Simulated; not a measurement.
# YN (Fm-3m): converging a phonon calculation

Aim: how dense must the meshes and how high the cutoff be for the phonons of YN (Fm-3m)?

Calculated with an electronic-structure code; DFT PBEsol, scalar-relativistic, plane waves, PAW.

Report form: the programs' logs are mostly left out.

**1. The starting structure**

It takes space group Fm-3m (No. 225, cubic). The conventional cell has a = 4.856 Å, b = 4.856 Å, c = 4.856 Å, α = 90.00°, β = 90.00°, γ = 90.00°. Nearest to Y lie 6 N at 2.43 Å. Nearest to N lie 6 Y at 2.43 Å. Farther neighbours and most contacts between anions are not listed.

**2. Tight relaxation**

Phonons need a cell at rest on their own settings, so the relaxation is repeated with tight tolerances on forces and stress on the k mesh and occupations of the first response run.

File input.yaml:

```yaml
crystal:
  lattice:
    - [0.0, 2.4281564098, 2.4281564098]
    - [2.4281564098, 0.0, 2.4281564098]
    - [2.4281564098, 2.4281564098, 0.0]
  atoms:
    - { symbol: "Y", position: [0.0, 0.0, 0.0] }
    - { symbol: "N", position: [0.5, 0.5, 0.5] }
kpoints:
  mp_grid: { grid: [12, 12, 12] }
hamiltonian:
  xc: pbesol
scf:
  occupations: { method: gaussian, width: 0.01 }
output:
  forces: true
  stress: true
  eigenvalues: true
relax:
  adjacent_minimum: "off"
  f_tol: 0.001
  max_steps: 60
  cell: { stress_tol: 0.01 }
```

On the command line:

```console
dft run input.yaml --threads 4 --pin off --max-ram 7168MiB --backend cpu --events-out ev --progress --plain --runs-dir out
```

Wall time 1.2 s (4 threads of Arm Neoverse V1, shared host); peak memory 0.32 GiB; 3.8 s of CPU time.

Little changed from the start: no atom moved by 0.005 Å and no cell edge by 0.1 %.

Numbers from this step:

```
pressure           : -0.002205 GPa
volume per atom    : 14.32 Å³
gap on the k-mesh  : 0.07552 eV
direct gap on mesh : 0.4496 eV
```

The forces vanish by symmetry and the pressure is -0.002 GPa, within the tolerances set. The cell now holds 14.32 Å³/atom.

**3. Phonons on a q mesh**

Stability and thermal properties need the whole zone. Linear response on a 4×4×4 q mesh gives force constants as far as a supercell of that size would.

input.yaml, the sections that differ from step 2:

```yaml
output:
  eigenvalues: true
phonons:
  method: dfpt
  qmesh: [4, 4, 4]
  temperatures: { t_max: 1000, t_step: 50 }
  qpath:
    path:
      - [[0.0, 0.0, 0.0], [0.5, 0.0, 0.5], [0.625, 0.25, 0.625]]
      - [[0.375, 0.375, 0.75], [0.0, 0.0, 0.0], [0.5, 0.5, 0.5], [0.5, 0.25, 0.75], [0.5, 0.0, 0.5]]
    npoints: 10
# crystal, kpoints, hamiltonian, scf: as in step 2
# relax: removed
```

The job ended after 1.9 min (4 threads; peak memory 1.7 GiB).

This step gave:

* sum-rule residual before enforcement: 2.21e-5 eV/Å²
* lowest frequency on the path: 0 cm⁻¹
* point group: m-3m
* highest frequency on the path or at a solved wavevector: 563.6 cm⁻¹
* mean frequency: 292.2 cm⁻¹
* Debye temperature (second moment): 594 K
* logarithmic mean frequency: 262.1 cm⁻¹
* highest optical mode at the zone centre (no LO-TO term): 168.2 cm⁻¹
* lowest optical zone-centre mode: 168.2 cm⁻¹
* lowest mode on the q mesh (acoustic modes at Γ apart): 106.6 cm⁻¹
* zero-point energy per atom: 54.34 meV
* heat capacity at 300 K: 20.86 J/(mol atoms K)
* vibrational entropy at 300 K: 21.47 J/(mol atoms K)

Frequencies (cm⁻¹) solved at each irreducible wavevector; negative means imaginary. Frequencies by wavevector, by row:

```
q in reciprocal lattice units  star  mode 1  mode 2  mode 3  mode 4  mode 5  mode 6
                        0 0 0     1       0       0       0   168.2   168.2   168.2
                     0 0 0.25     8   106.6   106.6   208.2   317.9   317.9   553.1
                     0 0 -0.5     4   141.3   141.3   307.2   381.2   381.2   557.1
                  0 0.25 0.25     6   125.7   125.7   195.6   270.5   270.5   526.4
                  0 0.25 -0.5    24   157.1   181.9   254.3   344.2   395.3   493.2
                 0 0.25 -0.25    12   139.1   176.8   253.9   360.9   380.8   531.5
                  0 -0.5 -0.5     3   148.9   148.9   233.6   253.9   253.9   442.2
              0.25 -0.5 -0.25     6     207   209.7   209.7   396.7   396.7   435.8
```

Interpolated from a 4×4×4 q mesh, with the LO-TO term (at Γ the limit along the path; where Γ stands inside the path, tables give the limit on arrival). Phonon branches along the path, in cm⁻¹:

```
    point  branch 1  branch 2  branch 3  branch 4  branch 5  branch 6
        Γ         0         0         0       168       168       491
  halfway       126       126       196       270       270       526
        X       149       149       234       254       254       442
  halfway       158       184       230       283       325       437
        U       163       220       228       340       421       441
jump to K       163       220       228       340       421       441
  halfway       116       145       222       324       353       543
        Γ         0         0         0       168       168       491
  halfway       107       107       208       318       318       553
        L       141       141       307       381       381       557
  halfway       159       179       274       380       393       520
        W       207       210       210       397       397       436
  halfway       179       187       227       322       356       432
        X       149       149       234       254       254       442
```

Symmetry leaves 8 wavevectors to solve. The lowest mode among them, the acoustic zeros apart, lies at q = (0, 0, 0.25) and is real, 107 cm⁻¹.

**4. Another q mesh, q mesh 2×2×2**

The q mesh is changed to 2×2×2, to see how far the force constants must reach.

Edit input.yaml of step 3 so:

```diff
@@ -18,3 +18,3 @@
   method: dfpt
-  qmesh: [4, 4, 4]
+  qmesh: [2, 2, 2]
   temperatures: { t_max: 1000, t_step: 50 }
```

It took 29 s on 4 threads; peak memory 0.81 GiB; 1.8 min of CPU time.

Numbers from this step:

| Property | Result |
| --- | --- |
| highest frequency on the path or at a solved wavevector | 557.1 cm⁻¹ |
| mean frequency | 281.2 cm⁻¹ |
| Debye temperature (second moment) | 569 K |
| logarithmic mean frequency | 254.1 cm⁻¹ |
| lowest mode on the q mesh (acoustic modes at Γ apart) | 141.3 cm⁻¹ |
| zero-point energy per atom | 52.29 meV |
| heat capacity at 300 K | 21.13 J/(mol atoms K) |
| vibrational entropy at 300 K | 22.08 J/(mol atoms K) |

Frequencies (cm⁻¹) solved at each irreducible wavevector; negative means imaginary. Frequencies by wavevector, by row:

```
q in reciprocal lattice units  star  mode 1  mode 2  mode 3  mode 4  mode 5  mode 6
                        0 0 0     1       0       0       0   168.2   168.2   168.2
                     0 0 -0.5     4   141.3   141.3   307.2   381.2   381.2   557.1
                  0 -0.5 -0.5     3   148.9   148.9   233.6   253.9   253.9   442.2
```

Interpolated from a 2×2×2 q mesh, rough between the solved points, with the LO-TO term (at Γ the limit along the path; where Γ stands inside the path, tables give the limit on arrival). Phonon branches along the path, in cm⁻¹:

```
    point  branch 1  branch 2  branch 3  branch 4  branch 5  branch 6
        Γ         0         0         0       168       168       491
  halfway       140       140       189       275       275       499
        X       149       149       234       254       254       442
  halfway       152       171       232       268       292       440
        U       151       211       226       300       373       433
jump to K       151       211       226       300       373       433
  halfway       106       161       227       308       333       514
        Γ         0         0         0       168       168       491
  halfway       108       108       220       292       292       524
        L       141       141       307       381       381       557
  halfway       149       180       267       345       393       487
        W       180       210       210       320       397       397
  halfway       168       174       229       288       312       436
        X       149       149       234       254       254       442
```

The mean frequency is 281.2 cm⁻¹, -11.0 cm⁻¹ against the base run.

On this path the spectrum ends at 557 cm⁻¹ (at L). No branch goes imaginary on this path.

**5. Another q mesh, q mesh 3×3×3**

The q mesh is changed to 3×3×3, to see how far the force constants must reach.

Edit input.yaml of step 4 so:

```diff
@@ -18,3 +18,3 @@
   method: dfpt
-  qmesh: [2, 2, 2]
+  qmesh: [3, 3, 3]
   temperatures: { t_max: 1000, t_step: 50 }
```

Run time: 59 s. Hardware: 4 threads; peak memory 1.1 GiB.

The mean frequency is 290.9 cm⁻¹, -1.3 cm⁻¹ against the base run.

**6. Another q mesh, q mesh 6×6×6**

The q mesh is changed to 6×6×6, to see how far the force constants must reach.

Edit input.yaml of step 5 so:

```diff
@@ -18,3 +18,3 @@
   method: dfpt
-  qmesh: [3, 3, 3]
+  qmesh: [6, 6, 6]
   temperatures: { t_max: 1000, t_step: 50 }
```

It took 5.6 min on 4 threads; peak memory 1.7 GiB; 22 min of CPU time.

Frequencies (cm⁻¹) solved at each irreducible wavevector; negative means imaginary. Frequencies by wavevector, by row:

```
q in reciprocal lattice units  star  mode 1  mode 2  mode 3  mode 4  mode 5  mode 6
                        0 0 0     1       0       0       0   168.2   168.2   168.2
                   0 0 0.1667     8    79.2    79.2   144.8   269.2   269.2   540.7
                   0 0 0.3333     8   125.9   125.9   259.9     353     353     558
                     0 0 -0.5     4   141.3   141.3   307.2   381.2   381.2   557.1
              0 0.1667 0.1667     6    91.7    91.7   151.3   245.8   245.8   535.9
              0 0.1667 0.3333    24   131.5   134.2   224.6   306.6   346.2   534.7
                0 0.1667 -0.5    24   149.6   164.2   279.2     364   392.6   527.8
             0 0.1667 -0.3333    24   139.8   165.3   269.5   366.1   381.1   537.9
             0 0.1667 -0.1667    12   109.9   128.1   208.4   307.4   347.1   546.9
              0 0.3333 0.3333     6   149.5   149.5   219.7   279.5   279.5   496.4
                0 0.3333 -0.5    24   163.3     190     235   319.6   377.1   458.8
             0 0.3333 -0.3333    12   158.2   210.9   246.8   366.1   402.5   483.8
                  0 -0.5 -0.5     3   148.9   148.9   233.6   253.9   253.9   442.2
           0.1667 0.3333 -0.5    24   156.3   175.6   243.7     350     376   505.4
        0.1667 0.3333 -0.3333    24   171.8   195.1   250.1   377.9   394.4     483
          0.1667 -0.5 -0.3333    12   192.5   200.1   223.3   362.4   409.3   421.4
```

The mean frequency is 293.2 cm⁻¹, +1.0 cm⁻¹ against the base run.

**7. Comparing the runs**

Times are for 4 threads of Arm Neoverse V1, shared host. The series side by side:

```
no.  q mesh    k-mesh  mean frequency (cm⁻¹)  zero-point energy per atom (meV)  lowest frequency on the path (cm⁻¹)     time  memory (GiB)
  1   2×2×2  12×12×12                  281.2                             52.29                                    0     29 s          0.81
  2   3×3×3  12×12×12                  290.9                             54.09                                    0     59 s           1.1
  3   6×6×6  12×12×12                  293.2                             54.52                                    0  5.6 min           1.7
```

The phonon density of states has structure finer than the step of the table below, so its rows give means over 20 cm⁻¹, whole bins alone (the curve runs from 2.5 to 558 cm⁻¹). Peaks (cm⁻¹: height): 2×2×2, 12×12×12 152.5: 0.0482, 232.5: 0.031, 322.5: 0.0214, 507.5: 0.0161; 3×3×3, 12×12×12 162.5: 0.0398, 227.5: 0.0239, 377.5: 0.0282, 397.5: 0.0250, 532.5: 0.0165; 6×6×6, 12×12×12 162.5: 0.0328, 232.5: 0.0260, 377.5: 0.0322, 542.5: 0.0158.

The runs together. Table of phonon density of states by wavenumber; means over each step; values in 1/cm⁻¹/cell:

```
wavenumber (cm⁻¹)  2×2×2, 12×12×12  3×3×3, 12×12×12  6×6×6, 12×12×12
               20           4.7e-5           1.5e-4           7.4e-5
               40           2.7e-4           6.4e-4           3.9e-4
               60           8.1e-4          0.00154          0.00111
               80          0.00209          0.00298          0.00252
              100          0.00486          0.00524          0.00498
              120           0.0108          0.00923          0.00968
              140           0.0285           0.0197           0.0229
              160           0.0297           0.0337           0.0303
              180           0.0159           0.0199           0.0196
              200           0.0126           0.0132           0.0133
              220           0.0117           0.0120           0.0103
              240           0.0201           0.0162           0.0181
              260           0.0137           0.0148           0.0139
              280           0.0146           0.0110           0.0106
              300           0.0153           0.0110          0.00904
              320           0.0194           0.0105          0.00929
              340           0.0168           0.0125           0.0124
              360           0.0121           0.0172           0.0192
              380           0.0127           0.0227           0.0282
              400          0.00763           0.0156           0.0127
              420          0.00286          0.00274          0.00179
              440          0.00763          0.00406          0.00419
              460          0.00676          0.00410          0.00482
              480          0.00710          0.00465          0.00581
              500           0.0122          0.00624          0.00723
              520          0.00988           0.0103          0.00953
              540          0.00345           0.0128           0.0141
```

The runs together, line C_V. The C_V by temperature; values in J/mol-atom/K:

```
temperature (K)  2×2×2, 12×12×12  3×3×3, 12×12×12  6×6×6, 12×12×12
              0                0                0                0
             50             2.57             2.55             2.48
            100             9.31             9.01             8.89
            150             14.4             14.0             13.9
            200             17.7             17.4             17.3
            250             19.8             19.5             19.4
            300             21.1             20.9             20.8
            350             22.0             21.8             21.8
            400             22.6             22.5             22.5
            450             23.1             23.0             22.9
            500             23.4             23.3             23.3
            550             23.7             23.6             23.6
            600             23.9             23.8             23.8
            650             24.0             23.9             23.9
            700             24.1             24.1             24.1
            750             24.2             24.2             24.2
            800             24.3             24.3             24.3
            850             24.4             24.4             24.3
            900             24.5             24.4             24.4
            950             24.5             24.5             24.5
           1000             24.5             24.5             24.5
```

**8. Another k mesh, k-mesh 4×4×4, q mesh 2×2×2**

The k mesh is changed to 4×4×4 on a small fixed q mesh, to find the coarsest that serves.

Edit input.yaml of step 6 so:

```diff
@@ -9,3 +9,3 @@
 kpoints:
-  mp_grid: { grid: [12, 12, 12] }
+  mp_grid: { grid: [4, 4, 4] }
 hamiltonian:
@@ -18,3 +18,3 @@
   method: dfpt
-  qmesh: [6, 6, 6]
+  qmesh: [2, 2, 2]
   temperatures: { t_max: 1000, t_step: 50 }
```

Elapsed: 2.8 s, on 4 threads; peak memory 0.36 GiB.

The run finished; it serves as a test, and its numbers are not taken as the result.

**9. Another k mesh, k-mesh 6×6×6, q mesh 2×2×2**

The k mesh is changed to 6×6×6 on a small fixed q mesh, to find the coarsest that serves.

Edit input.yaml of step 8 so:

```diff
@@ -9,3 +9,3 @@
 kpoints:
-  mp_grid: { grid: [4, 4, 4] }
+  mp_grid: { grid: [6, 6, 6] }
 hamiltonian:
```

Run time: 8.1 s. Hardware: 4 threads; peak memory 0.44 GiB; 27 s of CPU time.

The run finished; it serves as a test, and its numbers are not taken as the result.

**10. Another k mesh, k-mesh 8×8×8, q mesh 2×2×2**

The k mesh is changed to 8×8×8 on a small fixed q mesh, to find the coarsest that serves.

Edit input.yaml of step 9 so:

```diff
@@ -9,3 +9,3 @@
 kpoints:
-  mp_grid: { grid: [6, 6, 6] }
+  mp_grid: { grid: [8, 8, 8] }
 hamiltonian:
```

It took 12 s on 4 threads; peak memory 0.52 GiB.

Frequencies (cm⁻¹) solved at each irreducible wavevector; negative means imaginary. Frequencies by wavevector, by row:

```
q in reciprocal lattice units  star  mode 1  mode 2  mode 3  mode 4  mode 5  mode 6
                        0 0 0     1       0       0       0   115.2   115.2   115.2
                     0 0 -0.5     4   140.9   140.9   307.6   380.4   380.4   557.6
                  0 -0.5 -0.5     3  -145.9  -145.9   205.8   205.8   233.3   440.5
```

The highest optical mode at the zone centre (no LO-TO term) is 115.2 cm⁻¹, -53.0 cm⁻¹ against the base run.

**11. Another k mesh, q mesh 2×2×2**

The k mesh is changed to 12×12×12 on a small fixed q mesh, to find the coarsest that serves.

Edit input.yaml of step 10 so:

```diff
@@ -9,3 +9,3 @@
 kpoints:
-  mp_grid: { grid: [8, 8, 8] }
+  mp_grid: { grid: [12, 12, 12] }
 hamiltonian:
```

The job ended after 29 s (4 threads; peak memory 0.81 GiB; 1.8 min of CPU time).

The highest optical mode at the zone centre (no LO-TO term) is 168.2 cm⁻¹, +0.0 cm⁻¹ against the base run.

**12. Another k mesh, k-mesh 18×18×18, q mesh 2×2×2**

The k mesh is changed to 18×18×18 on a small fixed q mesh, to find the coarsest that serves.

Edit input.yaml of step 11 so:

```diff
@@ -9,3 +9,3 @@
 kpoints:
-  mp_grid: { grid: [12, 12, 12] }
+  mp_grid: { grid: [18, 18, 18] }
 hamiltonian:
```

The job ended after 81 s (4 threads; peak memory 1.8 GiB; 5.1 min of CPU time).

The highest optical mode at the zone centre (no LO-TO term) is 178.5 cm⁻¹, +10.3 cm⁻¹ against the base run.

(Continued in part 2 of 2.)

[Logs are printed without paths, hosts, clocks, repeated set-up lines and the standing remarks that a program may print on its own settings, such as how far it seeks lower states.]

[Hosts, paths, dates, database ids (printed as entryN), source tags and the programs' standing remarks are cut or masked in the printed files.]
